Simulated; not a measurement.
## The self-interstitial Cs_i (4-fold void) in CsBr (Pm-3m) at charge +1

How does the lattice of CsBr (Pm-3m) respond to Cs_i (4-fold void) at charge +1, and which states lie at the filling edge? The model is a cell of 54 host atoms with 1 Cs put in.

Program: an electronic-structure code. Level of theory: plane-wave PAW DFT, PBEsol and r2SCAN; relaxation and single points of a defect supercell at fixed charge in a uniform background. Results are calculated unless marked as measured.

**1. The structure**

The cell holds 55 atoms: 28 Cs and 27 Br. Cell: a = 12.728 Å, b = 12.728 Å, c = 12.728 Å, α = 90.0°, β = 90.0°, γ = 90.0°. It derives from CsBr (space group Pm-3m). Nearest the centre at fractional (0.667, 0.167, 0.750): Cs55 at 0.00 Å, Cs47 at 2.37 Å, Br42 at 2.37 Å, Br24 at 2.37 Å, Cs41 at 2.37 Å, Cs43 at 3.82 Å, Br40 at 3.82 Å, Cs37 at 3.82 Å. The cell carries charge +1.

The host's dielectric constants go in as inputs: 2.98 for the electrons alone, 12.13 with the ions, from a response run on this crystal (DFPT, PBEsol) at that run's own cell.

The cell's shortest repeat is 12.7 Å.

**2. Geometry, PBEsol**

Each atom starts 0.05 Å or so off its site in a random direction: a symmetric start keeps its symmetry, and would miss off-centre moves and Jahn–Teller distortions. Forces are taken at one point at (¼, ¼, ¼). The cell holds 1 electron fewer than the neutral one, with a uniform background that keeps it neutral on the whole.

qp1.relax/input.yaml

```yaml
crystal:
  lattice:
    - [12.72793179, 0.0, 0.0]
    - [0.0, 12.72793179, 0.0]
    - [0.0, 0.0, 12.72793179]
  atoms:
    - { symbol: Cs, position: [0.0, 0.0, 0.0] }
    - { symbol: Br, position: [0.16666667, 0.16666667, 0.16666667] }
    - { symbol: Cs, position: [0.0, 0.0, 0.33333333] }
    - { symbol: Br, position: [0.16666667, 0.16666667, 0.5] }
    - { symbol: Cs, position: [0.0, 0.0, 0.66666667] }
    - { symbol: Br, position: [0.16666667, 0.16666667, 0.83333333] }
    - { symbol: Cs, position: [0.0, 0.33333333, 0.0] }
    - { symbol: Br, position: [0.16666667, 0.5, 0.16666667] }
    - { symbol: Cs, position: [0.0, 0.33333333, 0.33333333] }
    - { symbol: Br, position: [0.16666667, 0.5, 0.5] }
    - { symbol: Cs, position: [0.0, 0.33333333, 0.66666667] }
    - { symbol: Br, position: [0.16666667, 0.5, 0.83333333] }
    - { symbol: Cs, position: [0.0, 0.66666667, 0.0] }
    - { symbol: Br, position: [0.16666667, 0.83333333, 0.16666667] }
    - { symbol: Cs, position: [0.0, 0.66666667, 0.33333333] }
    - { symbol: Br, position: [0.16666667, 0.83333333, 0.5] }
    - { symbol: Cs, position: [0.0, 0.66666667, 0.66666667] }
    - { symbol: Br, position: [0.16666667, 0.83333333, 0.83333333] }
    - { symbol: Cs, position: [0.33333333, 0.0, 0.0] }
    - { symbol: Br, position: [0.5, 0.16666667, 0.16666667] }
    - { symbol: Cs, position: [0.33333333, 0.0, 0.33333333] }
    - { symbol: Br, position: [0.5, 0.16666667, 0.5] }
    - { symbol: Cs, position: [0.33333333, 0.0, 0.66666667] }
    - { symbol: Br, position: [0.5, 0.16666667, 0.83333333] }
    - { symbol: Cs, position: [0.33333333, 0.33333333, 0.0] }
    - { symbol: Br, position: [0.5, 0.5, 0.16666667] }
    - { symbol: Cs, position: [0.33333333, 0.33333333, 0.33333333] }
    - { symbol: Br, position: [0.5, 0.5, 0.5] }
    - { symbol: Cs, position: [0.33333333, 0.33333333, 0.66666667] }
    - { symbol: Br, position: [0.5, 0.5, 0.83333333] }
    - { symbol: Cs, position: [0.33333333, 0.66666667, 0.0] }
    - { symbol: Br, position: [0.5, 0.83333333, 0.16666667] }
    - { symbol: Cs, position: [0.33333333, 0.66666667, 0.33333333] }
    - { symbol: Br, position: [0.5, 0.83333333, 0.5] }
    - { symbol: Cs, position: [0.33333333, 0.66666667, 0.66666667] }
    - { symbol: Br, position: [0.5, 0.83333333, 0.83333333] }
    - { symbol: Cs, position: [0.66666667, 0.0, 0.0] }
    - { symbol: Br, position: [0.83333333, 0.16666667, 0.16666667] }
    - { symbol: Cs, position: [0.66666667, 0.0, 0.33333333] }
    - { symbol: Br, position: [0.83333333, 0.16666667, 0.5] }
    - { symbol: Cs, position: [0.66666667, 0.0, 0.66666667] }
    - { symbol: Br, position: [0.83333333, 0.16666667, 0.83333333] }
    - { symbol: Cs, position: [0.66666667, 0.33333333, 0.0] }
    - { symbol: Br, position: [0.83333333, 0.5, 0.16666667] }
    - { symbol: Cs, position: [0.66666667, 0.33333333, 0.33333333] }
    - { symbol: Br, position: [0.83333333, 0.5, 0.5] }
    - { symbol: Cs, position: [0.66666667, 0.33333333, 0.66666667] }
    - { symbol: Br, position: [0.83333333, 0.5, 0.83333333] }
    - { symbol: Cs, position: [0.66666667, 0.66666667, 0.0] }
    - { symbol: Br, position: [0.83333333, 0.83333333, 0.16666667] }
    - { symbol: Cs, position: [0.66666667, 0.66666667, 0.33333333] }
    - { symbol: Br, position: [0.83333333, 0.83333333, 0.5] }
    - { symbol: Cs, position: [0.66666667, 0.66666667, 0.66666667] }
    - { symbol: Br, position: [0.83333333, 0.83333333, 0.83333333] }
    - { symbol: Cs, position: [0.666667, 0.166667, 0.75] }
  host:
    repeats: [3, 3, 3]
    atoms:
      - { symbol: Cs, position: [0.0, 0.0, 0.0] }
      - { symbol: Br, position: [0.5, 0.5, 0.5] }
total_charge: 1
basis:
  ecutwfc: 420
  xc_grid: 2
hamiltonian:
  xc: pbesol
  pseudopotentials: { kind: paw, paw: { folder: soft_1 }, xc_functional: pbe }
kpoints:
  mp_grid: { grid: [1, 1, 1], shift: [0.25, 0.25, 0.25] }
scf:
  occupations: { method: fixed }
  max_iter: 100
output:
  forces: true
  charged_corrections:
    epsilon: 2.98
    static_epsilon: 12.13
    defect_position: [0.666667, 0.166667, 0.75]
relax:
  f_tol: 0.02
  max_steps: 80
  random_displacement: { amplitude: 0.05, seed: 4499 }
checkpoint:
  write: "../qp1.relax.run"
  compress: false
  write_wavefunctions: true
  write_every: 100000
```

The run is started by

```sh
dft run input.yaml --threads 4 --pin off --max-ram 15073MiB --backend cpu --events-out ev --progress --plain --runs-dir out
```

Numbers of over 12 decimals in the logs are rounded to 6 here.

The log of the run:

```text
[... repeated set-up lines and file paths are left out, and long positions are rounded to six places ...]
Engine: dft, aarch64-unknown-linux-gnu
Pseudopotentials: kind: paw
Pseudopotential: Cs, paw, valence charge 9, recommended cutoff 420 eV (normal), soft_1/Cs.paw
Pseudopotential: Br, paw, valence charge 7, recommended cutoff 420 eV (normal), soft_1/Br.paw
Functional definition: PBEsol
  exchange = pbesol_x
  correlation = pbesol_c
Crystal: 55 atoms, lattice volume = 2061.928 Å³
Basis set: ecut = 420 eV, 40339 PW (Γ), exchange–correlation on 180×180×180 points (8 copies of the dense FFT grid, shifted against one another)
Bands: 275, of which v1, the nominal top of the filled ones, is band 220 counted from 1 (219 counted from 0)
Symmetry: 1 space group operations
k-points: 1
Non-local potential: Cs, projectors of the file, l = 0: 3, l = 1: 2, l = 2: 2, l = 3: 2
Non-local potential: Br, projectors of the file, l = 0: 2, l = 1: 2, l = 2: 2
PAW form: soft (Blöchl's): semilocal exchange-correlation on the pseudo side does not see the compensation charge
PAW frozen core: Cs, regenerated for the run's functional, and the local potential with it (the file was generated under x = pbe(κ = 0.804, μ = 0.219515), c = pbe(β = 0.066725))
PAW frozen core: Br, regenerated for the run's functional, and the local potential with it (the file was generated under x = pbe(κ = 0.804, μ = 0.219515), c = pbe(β = 0.066725))
PAW one-centre angular grid: Cs, 194 points (default); XC on 64 Gauss nodes
PAW one-centre angular grid: Br, 110 points (default); XC on 64 Gauss nodes
Initial density: superposition of atomic densities (chi_scale 0.1, normalization cell, long waves kept (reshape's long-wave potential 0.20 eV rms))
Initial wavefunctions: pseudopotential atomic-orbital guess
Functional: x = pbesol(κ = 0.804, μ = 0.123457), c = pbesol(β = 0.046)
SCF iter   1: F=—  HF=-230396.240802 eV  |F-HF|=—  |Δ(HF+E_count)|=         —  Δρ=3.33e-2  dr2=6.07e1  ethr=3.10e-3  ⟨swp⟩=8.0  Hψ=1105  notcnv=0  defer=53
preconditioner: auto → Resta (q_TF=auto, 2.109 Å⁻¹)  ε∞=3.2  [insulator: Δε(μ)=0.873 eV  Ē_g=10.641 eV  n_scr=340 (ndim 8)  ℏωp=15.9 eV  f_vac=0.001  ε∞_Penn≈3.2]
SCF iter   2: F=—  HF=-230378.907105 eV  |F-HF|=—  |Δ(HF+E_count)|=    1.73e1  Δρ=9.97e-3  dr2=4.31e0  ethr=3.10e-3  ⟨swp⟩=7.0  Hψ=614  notcnv=0  defer=52
SCF iter   3: F=—  HF=-230377.352044 eV  |F-HF|=—  |Δ(HF+E_count)|=    1.56e0  Δρ=3.78e-3  dr2=5.34e-1  ethr=9.81e-4  ⟨swp⟩=4.0  Hψ=519  notcnv=0  defer=53
SCF iter   4: F=—  HF=-230377.223738 eV  |F-HF|=—  |Δ(HF+E_count)|=   1.28e-1  Δρ=9.68e-4  dr2=2.93e-2  ethr=1.21e-4  ⟨swp⟩=5.0  Hψ=466  notcnv=0  defer=53
SCF iter   5: F=—  HF=-230377.235112 eV  |F-HF|=—  |Δ(HF+E_count)|=   1.14e-2  Δρ=2.64e-4  dr2=1.89e-3  ethr=6.67e-6  ⟨swp⟩=5.0  Hψ=423  notcnv=0  defer=53
SCF iter   6: F=—  HF=-230377.235784 eV  |F-HF|=—  |Δ(HF+E_count)|=   6.72e-4  Δρ=4.56e-5  dr2=6.50e-5  ethr=4.29e-7  ⟨swp⟩=3.0  Hψ=497  notcnv=0  defer=53
SCF iter   7: F=-230377.235830 eV  HF=-230377.235829 eV  |F-HF|=4.05e-7  |Δ(HF+E_count)|=   4.53e-5  Δρ=9.44e-6  dr2=2.55e-6  ethr=2.27e-9  ⟨swp⟩=5.0  Hψ=993  notcnv=0
SCF 1 converged in 7 iterations: F = -230377.235830 eV  dr2 = 2.55e-6
  greatest PAW one-centre occupation: 0.941 electrons in one spin orbital (limit 2), on the Cs atom at site 54 (counted from 0), in its partial waves of l = 0
relax step   1: F+E_penalty+E_count = -230377.23582962 eV  Δ(F+E_penalty+E_count) = +0.000e0 eV  max|allowed force component| = 1.582e1 eV/Å  Δτ_max = 0.0000 Å  (7 SCF iters, dr2 threshold 1.00e-5 eV, accepted)
[... the SCF cycles and remarks between the steps are left out from here to the last step ...]
relax step   2: F+E_penalty+E_count = -230383.65778664 eV  Δ(F+E_penalty+E_count) = -6.422e0 eV  max|allowed force component| = 7.752e0 eV/Å  Δτ_max = 0.1983 Å  (5 SCF iters, dr2 threshold 1.00e-4 eV, accepted)
relax step   3: F+E_penalty+E_count = -230388.20605537 eV  Δ(F+E_penalty+E_count) = -4.548e0 eV  max|allowed force component| = 4.426e0 eV/Å  Δτ_max = 0.1945 Å  (5 SCF iters, dr2 threshold 1.00e-4 eV, accepted)
relax step   4: F+E_penalty+E_count = -230390.39037383 eV  Δ(F+E_penalty+E_count) = -2.184e0 eV  max|allowed force component| = 2.118e0 eV/Å  Δτ_max = 0.1970 Å  (5 SCF iters, dr2 threshold 1.00e-4 eV, accepted)
relax step   5: F+E_penalty+E_count = -230391.52869404 eV  Δ(F+E_penalty+E_count) = -1.138e0 eV  max|allowed force component| = 1.013e0 eV/Å  Δτ_max = 0.2000 Å  (5 SCF iters, dr2 threshold 1.00e-4 eV, accepted)
relax step   6: F+E_penalty+E_count = -230391.93228989 eV  Δ(F+E_penalty+E_count) = -4.036e-1 eV  max|allowed force component| = 2.207e-1 eV/Å  Δτ_max = 0.2000 Å  (4 SCF iters, dr2 threshold 1.00e-4 eV, accepted)
relax step   7: F+E_penalty+E_count = -230391.98009741 eV  Δ(F+E_penalty+E_count) = -4.781e-2 eV  max|allowed force component| = 3.401e-2 eV/Å  Δτ_max = 0.2000 Å  (6 SCF iters, dr2 threshold 3.04e-6 eV, accepted)
relax step   8: F+E_penalty+E_count = -230392.00301397 eV  Δ(F+E_penalty+E_count) = -2.292e-2 eV  max|allowed force component| = 5.402e-2 eV/Å  Δτ_max = 0.2000 Å  (7 SCF iters, accepted)
relax step   9: F+E_penalty+E_count = -230392.01103916 eV  Δ(F+E_penalty+E_count) = -8.025e-3 eV  max|allowed force component| = 6.809e-2 eV/Å  Δτ_max = 0.0555 Å  (5 SCF iters, accepted)
relax step  10: F+E_penalty+E_count = -230392.01924329 eV  Δ(F+E_penalty+E_count) = -8.204e-3 eV  max|allowed force component| = 6.780e-2 eV/Å  Δτ_max = 0.0506 Å  (4 SCF iters, dr2 threshold 4.64e-6 eV, accepted)
relax step  11: F+E_penalty+E_count = -230392.02741666 eV  Δ(F+E_penalty+E_count) = -8.173e-3 eV  max|allowed force component| = 6.624e-2 eV/Å  Δτ_max = 0.0485 Å  (4 SCF iters, dr2 threshold 4.56e-6 eV, accepted)
relax step  12: F+E_penalty+E_count = -230392.05979681 eV  Δ(F+E_penalty+E_count) = -3.238e-2 eV  max|allowed force component| = 3.883e-2 eV/Å  Δτ_max = 0.1938 Å  (5 SCF iters, dr2 threshold 4.19e-6 eV, accepted)
relax step  13: F+E_penalty+E_count = -230392.07367840 eV  Δ(F+E_penalty+E_count) = -1.388e-2 eV  max|allowed force component| = 7.392e-2 eV/Å  Δτ_max = 0.1950 Å  (6 SCF iters, dr2 threshold 5.18e-7 eV, accepted)
relax step  14: F+E_penalty+E_count = -230392.06826818 eV  Δ(F+E_penalty+E_count) = +5.410e-3 eV  max|allowed force component| = 8.454e-2 eV/Å  Δτ_max = 0.0713 Å  (5 SCF iters, dr2 threshold 1.88e-6 eV, rejected (line search))
SCF iter   1: F=—  HF=-230392.084821 eV  |F-HF|=—  |Δ(HF+E_count)|=         —  Δρ=6.20e-4  dr2=2.08e-2  ethr=3.57e-5  ⟨swp⟩=6.0  Hψ=623  notcnv=0  defer=53
SCF iter   2: F=—  HF=-230392.079474 eV  |F-HF|=—  |Δ(HF+E_count)|=   5.35e-3  Δρ=2.54e-4  dr2=3.12e-3  ethr=4.72e-6  ⟨swp⟩=3.0  Hψ=462  notcnv=0  defer=53
SCF iter   3: F=—  HF=-230392.078630 eV  |F-HF|=—  |Δ(HF+E_count)|=   8.44e-4  Δρ=5.89e-5  dr2=1.08e-4  ethr=7.08e-7  ⟨swp⟩=2.0  Hψ=391  notcnv=0  defer=52
SCF iter   4: F=—  HF=-230392.078626 eV  |F-HF|=—  |Δ(HF+E_count)|=   3.24e-6  Δρ=1.01e-5  dr2=4.70e-6  ethr=2.46e-8  ⟨swp⟩=2.0  Hψ=372  notcnv=0  defer=50
SCF iter   5: F=—  HF=-230392.078095 eV  |F-HF|=—  |Δ(HF+E_count)|=   5.31e-4  Δρ=3.06e-6  dr2=2.48e-7  ethr=1.07e-9  ⟨swp⟩=2.0  Hψ=414  notcnv=0  defer=49
SCF iter   6: F=-230392.078095 eV  HF=-230392.078095 eV  |F-HF|=1.12e-8  |Δ(HF+E_count)|=   2.44e-7  Δρ=6.08e-7  dr2=1.01e-8  ethr=2.27e-11  ⟨swp⟩=4.0  Hψ=911  notcnv=0
SCF 15 converged in 6 iterations: F = -230392.078095 eV  dr2 = 1.01e-8
relax step  15: F+E_penalty+E_count = -230392.07809520 eV  Δ(F+E_penalty+E_count) = -4.417e-3 eV  max|allowed force component| = 3.349e-3 eV/Å  Δτ_max = 0.0290 Å  (6 SCF iters, accepted)
NSCF: frozen V_eff on 1 k-points
the band table was solved once a step of the walk had ended and its energy, with any forces and stress, was formed, with the checks that follow a solve (1388 applications of the Hamiltonian). They found nothing against the state; [...]
SCF converged after 6 iterations
Free energy (F): -230392.078095 eV
Harris-Foulkes:  -230392.078095 eV  (|F-HF|=1.12e-8)
Internal energy: -230392.078095 eV  (E = F + TS)
E sigma→0 (E₀):  -230392.078095 eV
Fermi energy:    3.570334 eV
--- Per-component energies (eV) ---
  E_band       = -1413.602293
  E_kinetic    = 7627.965006
  E_local      = -10314.488950  (includes V_loc(G=0)·N_el)
  E_nonlocal   = 2067.225197
  E_hartree    = 3208.358077
  E_xc         = -10279.623591
  E_vxc        = -6835.168021  (∫ρ·V_xc dr)
  E_paw        = -200623.289019  (= ΣΔE_a)
  E_vpaw       = -375.851662  (= ΣTr[D̂ρ^β])
  E_aug_tail   = -0.000130  (compensation charges beyond the density's cutoff)
  E_ewald      = -22084.752592
  E_core_change = 6.527906  (= ΣΔE_core)
  E_smearing   = -0.000000  (= −TS)
  E_closure    = -0.000000  (closes the sum)
  E_deformation_potential = 12.089375  (in the stress; not in F)
  Σ components = -230392.078095   (vs F -230392.078095, Δ=0.00e0)
--- Forces (eV/Å), atoms counted from 1 ---
  atom   1  Cs    -0.00050613     0.00005168    -0.00068728
  atom   2  Br    -0.00000768     0.00047920    -0.00057385
  [... 19 atoms left out ...]
  atom  22  Br    -0.00007688    -0.00019262    -0.00167619
  [... 1 atom left out ...]
  atom  24  Br     0.00156560     0.00017646    -0.00133959
  [... 12 atoms left out ...]
  atom  37  Cs     0.00035331    -0.00040418     0.00083712
  [... 2 atoms left out ...]
  atom  40  Br     0.00027838    -0.00009526    -0.00154268
  atom  41  Cs     0.00127528     0.00334876     0.00231753
  atom  42  Br    -0.00071678     0.00062520    -0.00053128
  atom  43  Cs    -0.00003045     0.00086944     0.00030856
  [... 3 atoms left out ...]
  atom  47  Cs    -0.00003855    -0.00058604     0.00192952
  atom  48  Br    -0.00031765    -0.00020054    -0.00056744
  [... 6 atoms left out ...]
  atom  55  Cs    -0.00096809     0.00014911    -0.00266022
  max |Σ_I F_I| component: 8.86e-6 eV/Å
--- Charged-cell corrections in eV (Makov–Payne, q = +1.000 e, ε = 12.130) ---
  F (periodic)     = -230392.078095  (uncorrected; the corrections below are reported, never added to it)
  E_corr1          = +0.132315  (monopole, q²α_M/2εL)
  F Makov-Payne    = -230391.945781  (F + E_corr1; no measured alignment; for a localised charge, not one spread in a band: unchecked)
  no potential alignment in this run, which stands beside a crystal: run the host's input off dft write-host-input, and read the two finished runs by dft place-levels (neither reads a slab, a wire or a sheet, whose cell leaves a vacuum)
--- Band table (eV) ---
  k-point 0: bands = ["-16.7698", "-16.5285", "-16.5029", "-16.4115", [... 267 left out ...] "10.3420", "10.3545", "10.3957", "10.4185"]
--- Relaxed structure (15 steps of the walk, 14 accepted, 0 SCFs on fresh bases) ---
  F+E_penalty+E_count = -230392.07809520 eV   max|allowed force component| = 3.349e-3 eV/Å
  atoms:
    - { symbol: Cs, position: [0.004003, 0.006070, 0.003333] }
    - { symbol: Br, position: [0.166102, 0.170372, 0.172179] }
    [... 19 atoms left out ...]
    - { symbol: Br, position: [0.511460, 0.153063, 0.518289] }
    [... 1 atom left out ...]
    - { symbol: Br, position: [0.470620, 0.195465, 0.860651] }
    [... 12 atoms left out ...]
    - { symbol: Cs, position: [0.666058, -0.002304, 0.020743] }
    [... 2 atoms left out ...]
    - { symbol: Br, position: [0.820768, 0.153004, 0.518217] }
    - { symbol: Cs, position: [0.666205, -0.084970, 0.580066] }
    - { symbol: Br, position: [0.861590, 0.195427, 0.860464] }
    - { symbol: Cs, position: [0.666140, 0.344353, 0.009237] }
    [... 3 atoms left out ...]
    - { symbol: Cs, position: [0.666163, 0.355972, 0.662207] }
    - { symbol: Br, position: [0.833153, 0.508815, 0.835130] }
    [... 6 atoms left out ...]
    - { symbol: Cs, position: [0.666041, 0.091497, 0.756231] }
```

Elapsed: 4.3 min, on 4 threads of Arm Neoverse V2, shared host; peak memory 3.1 GiB; 17 min of CPU time.

The steps of the relaxation:

```
step  energy less that of the first step (eV)  largest force component (eV/Å)
   1                                   0.0000                         15.8205
   2                                  -6.4220                          7.7524
   3                                 -10.9702                          4.4256
   4                                 -13.1545                          2.1184
   5                                 -14.2929                          1.0131
   6                                 -14.6965                          0.2207
   7                                 -14.7443                          0.0340
   8                                 -14.7672                          0.0540
   9                                 -14.7752                          0.0681
  10                                 -14.7834                          0.0678
  11                                 -14.7916                          0.0662
  12                                 -14.8240                          0.0388
  13                                 -14.8378                          0.0739
  14                                 -14.8324                          0.0845
  15                                 -14.8423                          0.0033
```

Relaxation step 14 was tried and not accepted.

The atoms that moved most (Å, from the sites as typed, ahead of the random displacement, the mean shift of all atoms taken out):

```
atom      dx      dy      dz  length
Cs41   0.001  -1.082  -1.099   1.543
Cs55  -0.001  -0.958   0.082   0.961
Br24  -0.367   0.366   0.351   0.626
Br42   0.367   0.365   0.348   0.624
Br52   0.360  -0.291  -0.314   0.559
Br34  -0.359  -0.289  -0.313   0.557
Br36   0.154   0.255  -0.196   0.356
Br54  -0.154   0.255  -0.196   0.356
```

The largest force component ends at 0.0033 eV/Å, within the tolerance of 0.02 eV/Å. The energy fell by 14.84 eV, counted from the randomly displaced start.

Neighbours of Cs55 at the end:

```
atom  distance (Å)
Br24         3.115
Br42         3.115
Cs41         3.174
Cs37         3.572
Cs47         3.573
Br22         3.696
Br36         3.696
Br40         3.697
Br54         3.697
```

(Part 1 of 3 ends here.)

[Logs are printed without paths, hosts, clocks, repeated set-up lines and the standing remarks that a program may print on its own settings, such as how far it seeks lower states.]

[Hosts, paths, dates, database ids (printed as entryN), source tags and the programs' standing remarks are cut or masked in the printed files.]

[A defect's name tells the site on which it was built; relaxed atoms can leave that site.]

[For some hosts the program warned that the k-mesh of the response run may be too coarse for force constants and the static dielectric constant; such warnings are not shown here.]
